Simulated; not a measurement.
## Collinear magnetic orders of FeNi3

Does FeNi3 prefer parallel or opposed moments?

Method: PBEsol; plane-wave spin-polarised DFT, collinear, default PAW files, self-consistent single point.

Most raw output is cut from this account.

### Step 1. The starting structure

It takes space group I4/mmm (No. 139, tetragonal). The conventional cell has a = 3.534 Å, b = 3.534 Å, c = 7.079 Å, α = 90.00°, β = 90.00°, γ = 90.00°. Fe has 12 Ni at 2.50 Å nearest. Ni has 4 Fe at 2.50 Å and 8 Ni at 2.50 Å nearest. Nearest to Ni lie 8 Ni at 2.50 Å and 4 Fe at 2.50 Å. Farther neighbours are not listed.

### Step 2. Order 1, typed as ferro ++++

The first start has every moment pointing the same way.

Contents of input.yaml:

```yaml
crystal:
  lattice:
    - [-1.766979, 1.766979, 3.539592]
    - [1.766979, -1.766979, 3.539592]
    - [1.766979, 1.766979, -3.539592]
  atoms:
    - { symbol: Fe, position: [0.0, 0.0, 0.0], spin: 2.8 }
    - { symbol: Ni, position: [0.5, 0.5, 0.0], spin: 1.0 }
    - { symbol: Ni, position: [0.75, 0.25, 0.5], spin: 1.0 }
    - { symbol: Ni, position: [0.25, 0.75, 0.5], spin: 1.0 }
magnetization:
  spin_polarized: true
kpoints:
  mp_grid: { grid: [14, 14, 14] }
hamiltonian:
  xc: pbesol
scf:
  occupations: { method: fermi_dirac, width: 0.05 }
checkpoint:
  write: ground.run
  compress: false
  write_wavefunctions: false
  write_every: 100000
```

On the command line:

```
$ dft run input.yaml --threads 2 --pin off --max-ram 5120MiB --backend cpu --events-out ev --progress --plain --runs-dir out
```

Elapsed: 47 s, on 2 threads of Arm Neoverse V1, shared host; peak memory 0.95 GiB.

Site moment by atom:

```
atom  site moment (μB)
 Fe1              2.81
 Ni2              0.62
 Ni3              0.65
 Ni4              0.65
```

The run ends ferromagnetic, with moments up to 2.81 μB.

### Step 3. Start 2: ferri +−−−

Opposed moments come next; the k mesh has the same density, so that energies compare.

input.yaml, the sections that differ from step 2:

```yaml
crystal:
  lattice:
    - [-1.766979, 1.766979, 3.539592]
    - [1.766979, -1.766979, 3.539592]
    - [1.766979, 1.766979, -3.539592]
  atoms:
    - { symbol: Fe, position: [0.0, 0.0, 0.0], spin: 2.8 }
    - { symbol: Ni, position: [0.5, 0.5, 0.0], spin: -1.0 }
    - { symbol: Ni, position: [0.75, 0.25, 0.5], spin: -1.0 }
    - { symbol: Ni, position: [0.25, 0.75, 0.5], spin: -1.0 }
# magnetization, kpoints, hamiltonian, scf, checkpoint: as in step 2
```

Wall time 52 s (2 threads); peak memory 0.96 GiB; 1.7 min of CPU time.

Site moment by atom:

```
atom  site moment (μB)
 Fe1              2.81
 Ni2              0.62
 Ni3              0.65
 Ni4              0.65
```

The run ends ferromagnetic, with moments up to 2.81 μB; some typed moments turned over.

### Step 4. Run 3 (antiferro q=(0,1/2,0) +−+−+−+−)

Wavevectors q are in fractions of the reciprocal vectors of the first cell as typed.

The cell is doubled to 8 atoms to hold this order.

input.yaml, the sections that differ from step 3:

```yaml
crystal:
  lattice:
    - [-1.766979, 1.766979, 3.539592]
    - [3.533958, -3.533958, 7.079184]
    - [1.766979, 1.766979, -3.539592]
  atoms:
    - { symbol: Fe, position: [0.0, 0.0, 0.0], spin: 2.8 }
    - { symbol: Fe, position: [0.0, 0.5, 0.0], spin: -2.8 }
    - { symbol: Ni, position: [0.5, 0.25, 0.0], spin: 1.0 }
    - { symbol: Ni, position: [0.5, 0.75, 0.0], spin: -1.0 }
    - { symbol: Ni, position: [0.75, 0.125, 0.5], spin: 1.0 }
    - { symbol: Ni, position: [0.75, 0.625, 0.5], spin: -1.0 }
    - { symbol: Ni, position: [0.25, 0.375, 0.5], spin: 1.0 }
    - { symbol: Ni, position: [0.25, 0.875, 0.5], spin: -1.0 }
kpoints:
  mp_grid: { grid: [14, 7, 14] }
# magnetization, hamiltonian, scf, checkpoint: as in step 3
```

Run time: 6.3 min. Hardware: 2 threads; peak memory 3.4 GiB.

Residual by cycle:

cycle, log10 residual and a bar from the least value:
```
        1        0.9 ##############################
        2        0.0 ###########################
        4        0.2 ###########################
        5       -0.8 ########################
        6       -1.3 ######################
        7       -1.0 #######################
        9       -3.1 ###############
       10       -4.1 ###########
       11       -4.3 ###########
       12       -4.7 #########
       14       -6.9 #
       15       -7.2
```

The run was cut off at its time limit.

After 15 cycles the residual stands at 6.9e-8.

### Step 5. Order 4, typed as antiferro q=(0,1/2,0) +−+−+−−+

The cell is doubled to 8 atoms to hold this order.

input.yaml: that of step 4 with these lines changed.

```diff
@@ -12,4 +12,4 @@
     - { symbol: Ni, position: [0.75, 0.625, 0.5], spin: -1.0 }
-    - { symbol: Ni, position: [0.25, 0.375, 0.5], spin: 1.0 }
-    - { symbol: Ni, position: [0.25, 0.875, 0.5], spin: -1.0 }
+    - { symbol: Ni, position: [0.25, 0.375, 0.5], spin: -1.0 }
+    - { symbol: Ni, position: [0.25, 0.875, 0.5], spin: 1.0 }
 magnetization:
```

It took 6.3 min on 2 threads; peak memory 3.4 GiB.

Residual by cycle:

cycle, log10 residual and a bar from the least value:
```
        1        0.9 ##############################
        2        0.0 ###########################
        4        0.5 ############################
        5       -0.7 ########################
        6       -1.5 #####################
        8       -2.2 ###################
        9       -3.3 ###############
       11       -3.7 #############
       12       -5.0 ########
       13       -5.6 ######
       15       -7.0 #
       16       -7.2
```

The run was cut off at its time limit.

After 16 cycles the residual stands at 6.0e-8.

The program's message: “Error: SIGTERM received: cancelled by the caller after 16 completed SCF iterations”

### Step 6. Energies of the orders

Lowest of the starts tried; no proof of the ground state; «order kept» is no where a typed moment turned over or fell under 0.15 μB. Ranking, by row:

```
typed order    final state  order kept  energy over the lowest (meV an atom)  energy (meV a magnetic atom)  largest moment (μB)  net moment (μB a cell)  atoms
 ferro ++++  ferromagnetic         yes                                     0                             0                2.814                     4.6      4
 ferri +---  ferromagnetic          no                                     0                             0                2.814                     4.6      4
```

### Step 7. Outcome

```json
{"lowest state found": "ferromagnetic (typed ferro ++++)", "largest site moment in that state": "2.81 μB", "net moment a cell in that state": "4.6 μB"}
```

What this shows: Of the runs that finished, the ferromagnetic state from the start «ferro ++++» lies lowest, with moments up to 2.81 μB. 1 of 2 starts lost or turned typed moments, so their energies belong to the state reached, not the one typed. Not in the ranking, since the run did not finish: «antiferro q=(0,1/2,0) +−+−+−+−» and «antiferro q=(0,1/2,0) +−+−+−−+».

To bear in mind: Only free energies at a smearing of 0.05 eV are compared; with states at the Fermi level the differences shift at zero width. Only 1 distinct collinear end states were compared; further patterns, canted and longer-period orders are not in the ranking. The cell is a computed entry of a database, at its computed volume; whether it is the phase that this substance takes at low temperature was not checked, so the results belong to this structure alone.

[Logs and program files are shortened in this print: banners, set-up blocks, solver, clock and traceback lines can be left out without a mark of their own.]

[Logs are printed without paths, hosts, clocks, repeated set-up lines and the standing remarks that a program may print on its own settings, such as how far it seeks lower states.]

[Hosts, paths, dates, database ids (printed as entryN), source tags and the programs' standing remarks are cut or masked in the printed files.]

[Where a cell is said to come from a database of computed structures, the database is the Materials Project.]
